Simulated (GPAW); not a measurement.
# P K edge of NbPS (Immm): cell size and cost

How large a supercell does the P K edge of NbPS (Immm) need, and what does it cost? The absorber has 1 P at 2.22 Å, 1 P at 2.50 Å and 4 Nb at 2.58 Å (6-fold, site symmetry m2m).

The runs were made apart and are set side by side; the one with the holes farthest apart serves as the reference. All curves get a further Gaussian of 1.5 eV full width, so that line shapes and meshes matter less.

### Step 1. Cost and result by level

| run | hole distance (Å) | k mesh | core time | raw zero (eV) | zero less the added terms (eV) | r.m.s. from the reference after the best shift (%) |
| --- | --- | --- | --- | --- | --- | --- |
| GPAW LDA, 12 atoms | 5.8 | 4×4×4 | 7.5 min | 2147.2 | 2131.3 | 3 |
| GPAW LDA, 24 atoms | 6.6 | 4×3×3 | 54 min | 2147.2 | 2131.4 | - |

Times are from shared hosts. The zero: total-energy differences, less 15.8 eV, the free-atom term for the hole's spin; LDA puts this hole about 8 eV below PBE, itself good to a few eV.

| E (eV) | GPAW LDA, 12 atoms | GPAW LDA, 24 atoms |
| --- | --- | --- |
| -2.00 | 0.00 | 0.00 |
| -1.25 | 0.04 | 0.06 |
| -0.50 | 0.23 | 0.28 |
| 0.25 | 0.62 | 0.67 |
| 1.00 | 1.11 | 1.12 |
| 1.75 | 1.57 | 1.57 |
| 2.50 | 1.81 | 1.81 |
| 3.25 | 1.84 | 1.81 |
| 4.00 | 1.64 | 1.62 |
| 4.75 | 1.14 | 1.19 |
| 5.50 | 0.84 | 0.88 |
| 6.25 | 0.90 | 0.87 |
| 7.00 | 0.99 | 0.94 |
| 7.75 | 0.96 | 0.94 |
| 8.50 | 0.90 | 0.92 |
| 9.25 | 0.91 | 0.95 |
| 10.00 | 0.95 | 0.96 |
| 10.75 | 0.93 | 0.93 |
| 11.50 | 0.86 | 0.86 |
| 12.25 | 0.80 | 0.79 |
| 13.00 | 0.76 | 0.74 |
| 13.75 | 0.74 | 0.71 |
| 14.50 | 0.72 | 0.72 |
| 15.25 | 0.72 | 0.74 |
| 16.00 | 0.74 | 0.76 |
| 16.75 | 0.77 | 0.79 |
| 17.50 | 0.82 | 0.82 |
| 18.25 | 0.86 | 0.86 |
| 19.00 | 0.88 | 0.88 |
| 19.75 | 0.87 | 0.86 |
| 20.50 | 0.83 | 0.83 |
| 21.25 | 0.80 | 0.79 |
| 22.00 | 0.77 | 0.77 |
| 22.75 | 0.75 | 0.75 |
| 23.50 | 0.74 | 0.74 |
| 24.25 | 0.74 | 0.74 |
| 25.00 | 0.75 | 0.74 |
| 25.75 | 0.76 | 0.75 |
| 26.50 | 0.77 | 0.77 |
| 27.25 | 0.79 | 0.80 |
| 28.00 | 0.80 | 0.81 |
| 28.75 | 0.81 | 0.81 |
| 29.50 | 0.79 | 0.79 |
| 30.25 | 0.76 | 0.76 |
| 31.00 | 0.73 | 0.73 |

### Step 2. Reading

The smallest cell differs from the reference by 3 % r.m.s. after a shift of 0.0 eV at 0.14 of its cost, so it already gives the shape. Its highest intensity below 16 eV lies at 3.0 eV against 2.9 eV. Whether the reference itself is converged wasn't tested.

 Lifetime broadening is put in by hand, and intensities beyond about 20 eV depend on it. Meshes are coarse enough for small ripples in NbPS (Immm) and NbPS (Immm). Some cells keep the holes under 6.5 Å apart, so shapes are probably not fully converged. The structures are entries of the Crystallography Open Database, used as given.

Wall times in the study that this comes from, which may hold more runs than are used here (GPAW, LDA, NbPS, cutoff 430 eV), on shared hosts:

| run | atoms | k-mesh | spectrum's k-mesh | empty bands | core hole | hardware | wall time |
| --- | --- | --- | --- | --- | --- | --- | --- |
| SCF | 6 | 9×9×9 | – | – | – | 4 MPI ranks of Arm Neoverse V2 | 63 s |
| SCF | 24 | 3×3×2 | – | – | – | 4 MPI ranks of Arm Neoverse V2 | 1.8 min |
| core-level spectrum | 24 | 3×3×2 | 4×3×3 | 272 | XCH | 4 MPI ranks of Arm Neoverse V2 | 14 min |
| SCF | 6 | 7×7×7 | – | – | – | 2 MPI ranks of Arm Neoverse V2 | 50 s |
| SCF | 12 | 3×3×3 | – | – | – | 2 MPI ranks of Arm Neoverse V2 | 27 s |
| core-level spectrum | 12 | 3×3×3 | 4×4×4 | 138 | XCH | 2 MPI ranks of Arm Neoverse V2 | 3.7 min |

[Hosts, paths, dates, database ids (printed as entryN), source tags and the programs' standing remarks are cut or masked in the printed files.]
